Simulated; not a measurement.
# Heat carried by phonons in Ge (Germanium, Fd-3m)

How well does the lattice of Germanium conduct heat?

Program: an electronic-structure code. Level of theory: DFT LDA, scalar-relativistic, plane waves, PAW; PAW set soft_1. Results are calculated unless marked as measured.

**Measured values to reproduce.**

“Evidence for spin-to-charge conversion by Rashba coupling in metallic states at the Fe/Ge(111) interface” (2016, pmc:5171917) quotes from earlier work for Ge, diamond (bulk germanium, literature value): lattice constant a (cubic lattice constant, quoted experimental value) 5.657 Å [quoted experimental value, passing remark in the paper's theory part; no source or …].

For Ge, diamond cubic (single-crystal Ge wafer used as reference), “Acceptor defects in polycrystalline Ge layers evaluated using linear regression analysis” (2022, pmc:9440008) quotes earlier work: Raman mode (Ge-Ge optical phonon peak at zone centre) 300 cm⁻¹ [reference value quoted for a single-crystal Ge substrate; passage does not show it was …].

### 1. Set-up

Symmetry: Fd-3m, No. 227, cubic system. Conventional cell: a = 5.658 Å, b = 5.658 Å, c = 5.658 Å, α = 90.00°, β = 90.00°, γ = 90.00°. Ge has 4 Ge at 2.45 Å nearest.

Structure file:

```cif
data_structure
_symmetry_space_group_name_H-M 'Fd-3m:1'
_symmetry_Int_Tables_number 227
_cell_length_a 5.6578
_cell_length_b 5.6578
_cell_length_c 5.6578
_cell_angle_alpha 90.000
_cell_angle_beta 90.000
_cell_angle_gamma 90.000
_cell_volume 181.11
loop_
_atom_site_label
_atom_site_type_symbol
_atom_site_symmetry_multiplicity
_atom_site_Wyckoff_symbol
_atom_site_fract_x
_atom_site_fract_y
_atom_site_fract_z
_atom_site_occupancy
Ge1 Ge 8 b 0.00000 0.00000 0.50000 1
```

### 2. Probe on a coarse mesh

Before spending time, one coarse run tells the gap and the pressure of the starting cell.

Input file input.yaml:

```yaml
crystal:
  lattice:
    - [0.0, 2.82891, 2.82891]
    - [2.82891, 0.0, 2.82891]
    - [2.82891, 2.82891, 0.0]
  atoms:
    - { symbol: Ge, position: [0.0, 0.0, 0.0] }
    - { symbol: Ge, position: [0.25, 0.25, 0.25] }
kpoints:
  mp_grid: { grid: [6, 6, 6] }
hamiltonian:
  xc: lda
  pseudopotentials: { kind: paw, paw: { folder: soft_1 }, xc_functional: pbe }
scf:
  occupations: { method: gaussian, width: 0.1 }
  lower_state_search: "off"
output:
  forces: true
  stress: true
  eigenvalues: true
```

Command:

```sh
$ dft run input.yaml --threads 18 --pin off --max-ram 92160MiB --backend cuda --events-out ev --progress --plain --runs-dir out
```

Numbers of over 12 decimals in the logs are rounded to 6 here.

Output:

```text
Engine: dft, aarch64-unknown-linux-gnu
Pseudopotentials: kind: paw
Pseudopotential: Ge, paw, valence charge 14, recommended cutoff 420 eV (normal), soft_1/Ge.paw
Functional definition: SPW92
  exchange = slater_x
  correlation = pw_c
device memory: the entry about to start is reckoned to put 0.7 GiB on a device that reports 182.5 GiB free
GPU FFT provider: cuFFT
GPU libraries: cuBLAS 13.8.1, cuFFT 12.4.0, cuSOLVER 12.3.2
GPU matrix products: emulated (plane waves: as basis.precision tells), large ones in fixed point in workspaces of 1.00 GiB
Crystal: 2 atoms, lattice volume = 45.278 Å³
Basis set: ecut = 420 eV, 893 PW (Γ)
Bands: 18, of which v1, the nominal top of the filled ones, is band 14 counted from 1 (13 counted from 0)
Symmetry: 48 space group operations
Space group: Fd-3m (ITA 227), of the structure as read, at distance tolerance 3.6e-5 Å
k-points: 16 of 216
Non-local potential: Ge, projectors of the file, l = 0: 2, l = 1: 2, l = 2: 3, l = 3: 1
PAW form: soft (Blöchl's): semilocal exchange-correlation on the pseudo side does not see the compensation charge
PAW frozen core: Ge, regenerated for the run's functional, and the local potential with it (the file was generated under x = pbe(κ = 0.804, μ = 0.219515), c = pbe(β = 0.066725))
PAW one-centre angular grid: Ge, 590 points (default); XC on 64 Gauss nodes
Initial density: superposition of atomic densities (chi_scale 0.1, normalization cell)
Initial wavefunctions: pseudopotential atomic-orbital guess
GPU buffer pool allocated for 19683 grid points (all kernels)
GPU transforms: local potential and band sums: pruned to the plane-wave sphere, on 25×27×27
Functional: x = slater, c = lda
SCF iter   1: F=—  HF=-8431.541825 eV  |F-HF|=—  |Δ(HF+E_count)|=         —  Δρ=3.52e-2  dr2=5.15e-1  ethr=3.10e-3  ⟨swp⟩=5.1  Hψ=1343  notcnv=0
preconditioner: auto → none  [insulator: Δε(μ)=0.189 eV  Ē_g=23.394 eV  σ=0.100 eV  W_gap=0.64  n_scr=14 (ndim 8)  ℏωp=29.2 eV  f_vac=0.000  D(μ)=0.16/eV (n_scr^D=0)  ε∞_Penn≈2.6]
SCF iter   2: F=—  HF=-8431.418948 eV  |F-HF|=—  |Δ(HF+E_count)|=   1.23e-1  Δρ=1.59e-2  dr2=8.34e-2  ethr=1.84e-3  ⟨swp⟩=2.0  Hψ=476  notcnv=0
SCF iter   3: F=—  HF=-8431.404041 eV  |F-HF|=—  |Δ(HF+E_count)|=   1.49e-2  Δρ=2.23e-3  dr2=5.76e-4  ethr=2.98e-4  ⟨swp⟩=2.0  Hψ=416  notcnv=0
SCF iter   4: F=—  HF=-8431.404247 eV  |F-HF|=—  |Δ(HF+E_count)|=   2.06e-4  Δρ=4.82e-4  dr2=8.39e-5  ethr=2.06e-6  ⟨swp⟩=2.0  Hψ=470  notcnv=0
SCF iter   5: F=—  HF=-8431.404065 eV  |F-HF|=—  |Δ(HF+E_count)|=   1.81e-4  Δρ=5.50e-5  dr2=8.04e-7  ethr=3.00e-7  ⟨swp⟩=2.0  Hψ=514  notcnv=0
SCF iter   6: F=—  HF=-8431.404062 eV  |F-HF|=—  |Δ(HF+E_count)|=   3.35e-6  Δρ=3.83e-5  dr2=3.39e-7  ethr=3.57e-10  ⟨swp⟩=6.2  Hψ=1363  notcnv=0
SCF iter   7: F=-8431.404062 eV  HF=-8431.404062 eV  |F-HF|=1.36e-8  |Δ(HF+E_count)|=   3.42e-7  Δρ=5.01e-6  dr2=5.03e-9  ethr=3.57e-10  ⟨swp⟩=2.9  Hψ=1089  notcnv=0
SCF 1 converged in 7 iterations: F = -8431.404062 eV  dr2 = 5.03e-9
  greatest PAW one-centre occupation: 0.998 electrons in one spin orbital (limit 2), on the Ge atom at site 1 (counted from 0), in its partial waves of l = 2
SCF converged after 7 iterations
Free energy (F): -8431.404062 eV
Harris-Foulkes:  -8431.404062 eV  (|F-HF|=1.36e-8)
Internal energy: -8431.402560 eV  (E = F + TS)
E sigma→0 (E₀):  -8431.403311 eV
Entropy (-TS):   -0.001501 eV (-0.751 meV/atom)
Fermi energy:    8.221321 eV
--- Per-component energies (eV) ---
  E_band       = -310.908765
  E_kinetic    = 186.718667
  E_local      = -4512.062031  (includes V_loc(G=0)·N_el)
  E_nonlocal   = 441.995849
  E_hartree    = 2147.299704
  E_xc         = -142.908718
  E_vxc        = -131.363812  (∫ρ·V_xc dr)
  E_paw        = -3869.128013  (= ΣΔE_a)
  E_vpaw       = -590.791817  (= ΣTr[D̂ρ^β])
  E_aug_tail   = 0.000037  (compensation charges beyond the density's cutoff)
  E_ewald      = -2687.134708
  E_core_change = 3.816653  (= ΣΔE_core)
  E_smearing   = -0.001501  (= −TS)
  E_closure    = -0.000000  (closes the sum)
  Σ components = -8431.404062   (vs F -8431.404062, Δ=0.00e0)
--- Forces (eV/Å), atoms counted from 1 ---
  atom   1  Ge     0.00000000    -0.00000000    -0.00000000
  atom   2  Ge     0.00000000     0.00000000     0.00000000
  max |Σ_I F_I| component: 1.11e-16 eV/Å
--- Stress (GPa, compression-positive) ---
       -1.170272       0.000000      -0.000000
       -0.000000      -1.170272       0.000000
       -0.000000       0.000000      -1.170272
  P = ⅓ Tr σ = -1.1703 GPa (-11.703 kbar)
--- Band table (eV; the first three rows and the last of 16) ---
  k-point 0: bands = [... 10 lower, -4.5768, 8.0524, 8.2376, 8.2376, 8.2376, 10.7613, 10.7613, 10.7613]
  k-point 1: bands = [... 10 lower, -4.2411, 5.0013, 7.7152, 7.7152, 9.0693, 11.4508, 11.4508, 12.2953]
  k-point 2: bands = [... 10 lower, -3.3107, 2.0970, 7.0713, 7.0713, 8.5116, 11.9811, 11.9811, 15.1296]
  k-point 15: bands = [... 10 lower, -0.6290, -0.6290, 4.4942, 4.4942, 10.8560, 10.8560, 14.7235, 14.7235]
```

The job ended after 2 s (1 × NVIDIA GB200 with 18 threads of Arm Neoverse V2, shared host; peak memory 1.1 GiB; 1.9 s of CPU time).

Numbers from this step:

```yaml
pressure: -1.170 GPa
volume_per_atom: 22.64 Å³/atom
gap_on_the_k_mesh: 0 eV
```

The start is under -1.2 GPa at this level and looks like a metal on this mesh.

### 3. Finding the static equilibrium

The vibrations must be taken about the equilibrium of this functional, not about the starting cell, so the structure is relaxed.

input.yaml, as its differences from that of step 2:

```diff
@@ -9,3 +9,3 @@
 kpoints:
-  mp_grid: { grid: [6, 6, 6] }
+  mp_grid: { grid: [14, 14, 14] }
 hamiltonian:
@@ -20 +20,6 @@
   eigenvalues: true
+relax:
+  adjacent_minimum: "off"
+  f_tol: 0.005
+  max_steps: 80
+  cell: { stress_tol: 0.05 }
```

Output:

```text
[...]
Crystal: 2 atoms, lattice volume = 45.278 Å³
Basis set: ecut = 420 eV, 893 PW (Γ)
Bands: 18, of which v1, the nominal top of the filled ones, is band 14 counted from 1 (13 counted from 0)
Symmetry: 48 space group operations
[...]
k-points: 104 of 2744
[...]
SCF iter   1: F=—  HF=-8431.583239 eV  |F-HF|=—  |Δ(HF+E_count)|=         —  Δρ=3.46e-2  dr2=4.96e-1  ethr=3.10e-3  ⟨swp⟩=5.1  Hψ=8746  notcnv=0
[...]
SCF iter   2: F=—  HF=-8431.465354 eV  |F-HF|=—  |Δ(HF+E_count)|=   1.18e-1  Δρ=1.57e-2  dr2=8.10e-2  ethr=1.77e-3  ⟨swp⟩=2.0  Hψ=3115  notcnv=0
[...]
SCF iter   7: F=-8431.450954 eV  HF=-8431.450954 eV  |F-HF|=1.14e-8  |Δ(HF+E_count)|=   3.02e-7  Δρ=4.70e-6  dr2=4.36e-9  ethr=3.57e-10  ⟨swp⟩=3.0  Hψ=7084  notcnv=0
SCF 1 converged in 7 iterations: F = -8431.450954 eV  dr2 = 4.36e-9
[...]
relax step   1: F+E_penalty+E_count = -8431.45095362 eV  Δ(F+E_penalty+E_count) = +0.000e0 eV  max|allowed force component| = 9.252e-18 eV/Å  Δτ_max = 0.0000 Å  P = -1.315 GPa  Ω = 45.278 Å³  (7 SCF iters, dr2 threshold 1.00e-7 eV, accepted)
[...]
Crystal: 2 atoms, lattice volume = 44.578 Å³
[...]
iter 1 solved again at ethr=1.25e-6 eV; its pass at ethr=3.10e-3 eV (dr2=3.51e-4 eV) is discarded
[...]
SCF iter   2: F=—  HF=-8431.454573 eV  |F-HF|=—  |Δ(HF+E_count)|=   3.44e-5  Δρ=5.26e-4  dr2=1.75e-4  ethr=1.19e-6  ⟨swp⟩=1.0  Hψ=1872  notcnv=0
[...]
SCF iter   5: F=-8431.454561 eV  HF=-8431.454561 eV  |F-HF|=1.07e-8  |Δ(HF+E_count)|=   8.05e-7  Δρ=1.37e-5  dr2=7.78e-8  ethr=7.14e-10  ⟨swp⟩=3.5  Hψ=8925  notcnv=0
SCF 2 converged in 5 iterations: F = -8431.454561 eV  dr2 = 7.78e-8
[...]
relax step   2: F+E_penalty+E_count = -8431.45456055 eV  Δ(F+E_penalty+E_count) = -3.607e-3 eV  max|allowed force component| = 1.850e-17 eV/Å  Δτ_max = 0.0000 Å  P = -0.258 GPa  Ω = 44.578 Å³  energy of the carried Pulay correction = +1.351e-4 eV  (5 SCF iters, dr2 threshold 2.00e-7 eV, accepted)
[...]
Crystal: 2 atoms, lattice volume = 44.410 Å³
[...]
SCF iter   3: F=-8431.454725 eV  HF=-8431.454725 eV  |F-HF|=1.06e-7  |Δ(HF+E_count)|=   3.69e-7  Δρ=2.14e-5  dr2=6.47e-8  ethr=5.97e-10  ⟨swp⟩=3.2  Hψ=7959  notcnv=0
SCF 3 converged in 3 iterations: F = -8431.454725 eV  dr2 = 6.47e-8
relax step   3: F+E_penalty+E_count = -8431.45472462 eV  Δ(F+E_penalty+E_count) = -1.641e-4 eV  max|allowed force component| = 4.163e-17 eV/Å  Δτ_max = 0.0000 Å  P = +0.009 GPa  Ω = 44.410 Å³  energy of the carried Pulay correction = +1.678e-4 eV  (3 SCF iters, dr2 threshold 1.67e-7 eV, accepted)
[...]
SCF iter   1: F=—  HF=-8431.454518 eV  |F-HF|=—  |Δ(HF+E_count)|=         —  Δρ=2.24e-5  dr2=5.02e-8  ethr=2.08e-7  ⟨swp⟩=2.4  Hψ=12922  notcnv=0
[...]
SCF iter   2: F=—  HF=-8431.454558 eV  |F-HF|=—  |Δ(HF+E_count)|=   3.99e-5  Δρ=1.03e-5  dr2=2.20e-8  ethr=1.79e-10  ⟨swp⟩=2.0  Hψ=3333  notcnv=0
[...]
SCF iter   5: F=-8431.454558 eV  HF=-8431.454558 eV  |F-HF|=0.00e0  |Δ(HF+E_count)|=  4.37e-11  Δρ=3.67e-8  dr2=1.87e-13  ethr=1.00e-12  ⟨swp⟩=5.0  Hψ=7693  notcnv=0
SCF 4 converged in 5 iterations: F = -8431.454558 eV  dr2 = 1.87e-13
relax step   4: F+E_penalty+E_count = -8431.45455759 eV  Δ(F+E_penalty+E_count) = +1.670e-4 eV  max|allowed force component| = 5.233e-17 eV/Å  Δτ_max = 0.0000 Å  P = +0.008 GPa  Ω = 44.410 Å³  stress off target by 7.98e-3 GPa  SCF on the basis re-selected at this cell (its energy is not comparable with the rows above)  (5 SCF iters)
basis re-selected at this cell: Δ(F+E_penalty+E_count) = +1.670e-4 eV, ΔP = -0.001 GPa vs the last step (what re-selecting the basis moved, of the pressure what is left beyond the Pulay correction that the steps carried, after the strain that the cell walked since its last selection, with what the two solves' SCF thresholds leave and, on support functions, any second-order correction that the steps lacked; it is no m [...]
SCF converged after 5 iterations
Free energy (F): -8431.454558 eV
[...]
Internal energy: -8431.454346 eV  (E = F + TS)
E sigma→0 (E₀):  -8431.454452 eV
Entropy (-TS):   -0.000211 eV (-0.106 meV/atom)
Fermi energy:    8.511994 eV
[...]
--- Stress (GPa, compression-positive) ---
        0.007983      -0.000000       0.000000
       -0.000000       0.007983      -0.000000
        0.000000      -0.000000       0.007983
  P = ⅓ Tr σ = 0.0080 GPa (0.080 kbar)
--- Band table (eV; the first three rows and the last of 104) ---
  k-point 0: bands = [... 10 lower, -4.4755, 8.4767, 8.4858, 8.4858, 8.4858, 11.0224, 11.0224, 11.0224]
  k-point 1: bands = [... 10 lower, -4.4121, 7.1506, 8.3562, 8.3562, 9.3625, 11.1943, 11.1943, 11.3005]
  k-point 2: bands = [... 10 lower, -4.2234, 5.7293, 8.0610, 8.0610, 9.4592, 11.5857, 11.5857, 12.2359]
  k-point 103: bands = [... 10 lower, -0.4280, -0.4280, 4.5128, 4.5128, 12.1310, 12.1310, 13.8650, 13.8650]
--- Relaxed structure (3 steps of the walk, 3 accepted, 1 SCFs on fresh bases) ---
  F+E_penalty+E_count = -8431.45455759 eV   max|allowed force component| = 5.233e-17 eV/Å   (the final SCF, on the basis selected at the relaxed cell)
  cell:  # Å, volume = 44.4098 Å³
    - [0, 2.810711, 2.810711]
    - [2.810711, 0, 2.810711]
    - [2.810711, 2.810711, 0]
  atoms:
    - { symbol: Ge, position: [0, 0, 0] }
    - { symbol: Ge, position: [0.25, 0.25, 0.25] }
```

Wall time 2.8 s (1 × NVIDIA GB200 with 18 threads); peak memory 1.1 GiB; 7.9 s of CPU time.

Step by step:

| step | energy less that of the first step (eV) | largest force component (eV/Å) | pressure (GPa) | volume (Å³) |
| --- | --- | --- | --- | --- |
| 1 | 0.0000 | 0.0000 | -1.32 | 45.28 |
| 2 | -0.0036 | 0.0000 | -0.26 | 44.58 |
| 3 | -0.0038 | 0.0000 | 0.01 | 44.41 |
| 4* | -0.0036 | 0.0000 | 0.01 | 44.41 |

Relaxation steps marked * repeat the geometry before them on a plane-wave basis chosen anew for their cell, so energy and pressure can jump there.

Forces are held to the 48 operations that the run works with; a distortion that breaks them can't arise in this run.

| conventional cell, symmetrised | before | after | change |
| --- | --- | --- | --- |
| a (Å) | 5.658 | 5.621 | -0.6 % |
| b (Å) | 5.658 | 5.621 | -0.6 % |
| c (Å) | 5.658 | 5.621 | -0.6 % |
| volume (Å³/atom) | 22.64 | 22.20 | -1.9 % |

Final coordinates:

```cif
data_structure
_symmetry_space_group_name_H-M 'P 1'
_symmetry_Int_Tables_number 1
_cell_length_a 3.9749
_cell_length_b 3.9749
_cell_length_c 3.9749
_cell_angle_alpha 60.000
_cell_angle_beta 60.000
_cell_angle_gamma 60.000
_cell_volume 44.41
loop_
_atom_site_label
_atom_site_type_symbol
_atom_site_fract_x
_atom_site_fract_y
_atom_site_fract_z
_atom_site_occupancy
Ge1 Ge 0.00000 0.00000 0.00000 1
Ge2 Ge 0.25000 0.25000 0.25000 1
```

Numbers from this step:

| Item | Value |
| --- | --- |
| pressure | 0.007983 GPa |
| volume per atom | 22.20 Å³/atom |

The relaxation ends with a pressure of 0.01 GPa.

### 4. Tight relaxation

The relaxation is repeated with tighter thresholds on force and stress, since phonons are sensitive to what is left; a change of mesh or smearing in the input moves the cell too.

input.yaml, the sections that differ from step 3:

```yaml
crystal:
  lattice:
    - [0.0, 2.8107113901, 2.8107113901]
    - [2.8107113901, 0.0, 2.8107113901]
    - [2.8107113901, 2.8107113901, 0.0]
  atoms:
    - { symbol: Ge, position: [0.0, 0.0, 0.0] }
    - { symbol: Ge, position: [0.25, 0.25, 0.25] }
kpoints:
  mp_grid: { grid: [15, 15, 15] }
scf:
  occupations: { method: methfessel_paxton, width: 0.2 }
  lower_state_search: "off"
relax:
  adjacent_minimum: "off"
  f_tol: 0.001
  max_steps: 60
  cell: { stress_tol: 0.01 }
# hamiltonian, output: as in step 3
```

Output:

```text
[...]
GPU FFT provider: cuFFT
GPU libraries: cuBLAS 13.8.1, cuFFT 12.4.0, cuSOLVER 12.3.2
[...]
Crystal: 2 atoms, lattice volume = 44.410 Å³
Basis set: ecut = 420 eV, 893 PW (Γ)
Bands: 18, of which v1, the nominal top of the filled ones, is band 14 counted from 1 (13 counted from 0)
Symmetry: 48 space group operations
[...]
k-points: 120 of 3375
[...]
k-point 119: bands = [... 10 lower, -0.7080, -0.1426, 4.2740, 4.7584, 12.0133, 13.0781, 13.4369, 13.4697]
--- Relaxed structure (1 steps of the walk, 1 accepted, 1 SCFs on fresh bases) ---
[...]
cell:  # Å, volume = 44.4098 Å³
    - [0.0, 2.8107113901, 2.8107113901]
    - [2.8107113901, 0.0, 2.8107113901]
    - [2.8107113901, 2.8107113901, 0.0]
  atoms:
    - { symbol: Ge, position: [0.0, 0.0, 0.0] }
    - { symbol: Ge, position: [0.25, 0.25, 0.25] }
[key lines of the parts left out:]
SCF converged after 5 iterations
Free energy (F): -8431.454572 eV
Fermi energy:    8.511582 eV
P = ⅓ Tr σ = 0.0082 GPa (0.082 kbar)
```

The job ended after 2.1 s (1 × NVIDIA GB200 with 18 threads; peak memory 1.1 GiB).

Little changed from the start: no atom moved by 0.005 Å and no cell edge by 0.1 %.

Numbers from this step:

```
pressure : 0.008215 GPa
```

The residual pressure is 0.0082 GPa, small enough for phonons.

### 5. An input with a fault

This input was changed on purpose, to see how the program answers.

input.yaml, the sections that differ from step 4:

```yaml
kpoints:
  mp_grid: { grid: [13, 13, 13] }
scf:
  occupations: { method: methfessel_paxton, width: 0.2 }
  lower_state_search: "off"
  max_iter: 50
output:
  eigenvalues: true
phonons:
  supercell: [2, 2, 2]
  dielectric: false
  third_order: { supercell: [2, 2, 2], pair_cutoff: 2.584 }
  lattice_thermal_conductivity:
    qmesh: [9, 9, 9]
    temperatures: [300]
    isotope_mass_variance: [{ species: Ge, variance: 0.0005867 }]
# crystal, hamiltonian: as in step 4
# relax: removed
```

Output:

```text
Error: 6 input errors — fix all and re-run
  1. invalid value for `phonons.supercell`: axis 0: the count 2 must divide kpoints.mp_grid.grid dimension 13 — the displaced supercells solve the k-mesh folded onto them, whose points must be the deck's own; the next dimension that the batch's repeats divide is 14
  2. invalid value for `phonons.supercell`: axis 1: the count 2 must divide kpoints.mp_grid.grid dimension 13 — the displaced supercells solve the k-mesh folded onto them, whose points must be the deck's own; the next dimension that the batch's repeats divide is 14
  3. invalid value for `phonons.supercell`: axis 2: the count 2 must divide kpoints.mp_grid.grid dimension 13 — the displaced supercells solve the k-mesh folded onto them, whose points must be the deck's own; the next dimension that the batch's repeats divide is 14
  4. invalid value for `phonons.third_order.supercell`: axis 0: the count 2 must divide kpoints.mp_grid.grid dimension 13 — the displaced supercells solve the k-mesh folded onto them, whose points must be the deck's own; the next dimension that the batch's repeats divide is 14
  5. invalid value for `phonons.third_order.supercell`: axis 1: the count 2 must divide kpoints.mp_grid.grid dimension 13 — the displaced supercells solve the k-mesh folded onto them, whose points must be the deck's own; the next dimension that the batch's repeats divide is 14
  6. invalid value for `phonons.third_order.supercell`: axis 2: the count 2 must divide kpoints.mp_grid.grid dimension 13 — the displaced supercells solve the k-mesh folded onto them, whose points must be the deck's own; the next dimension that the batch's repeats divide is 14
```

It took 0.03 s on 18 threads; peak memory 0.035 GiB.

The input was rejected at the start.

The program's message: “Error: 6 input errors — fix all and re-run
  1. invalid value for `phonons.supercell`: axis 0: the count 2 must divide kpoints.mp_grid.grid dimension 13 — the displaced supercells solve the k-mesh fol …”

The fault put into the input: a k mesh that the supercell doesn't divide.

(Continued in part 2 of 3.)

[Logs are printed without paths, hosts, clocks, repeated set-up lines and the standing remarks that a program may print on its own settings, such as how far it seeks lower states.]

[Hosts, paths, dates, database ids (printed as entryN), source tags and the programs' standing remarks are cut or masked in the printed files.]

[A step with changed settings may run another functional than the one named; its input shows which.]

[Pressures of single members of a volume series are the stress at the run's cutoff; with an incomplete basis they can lie off −dE/dV of the same runs, and they are not shown converged.]
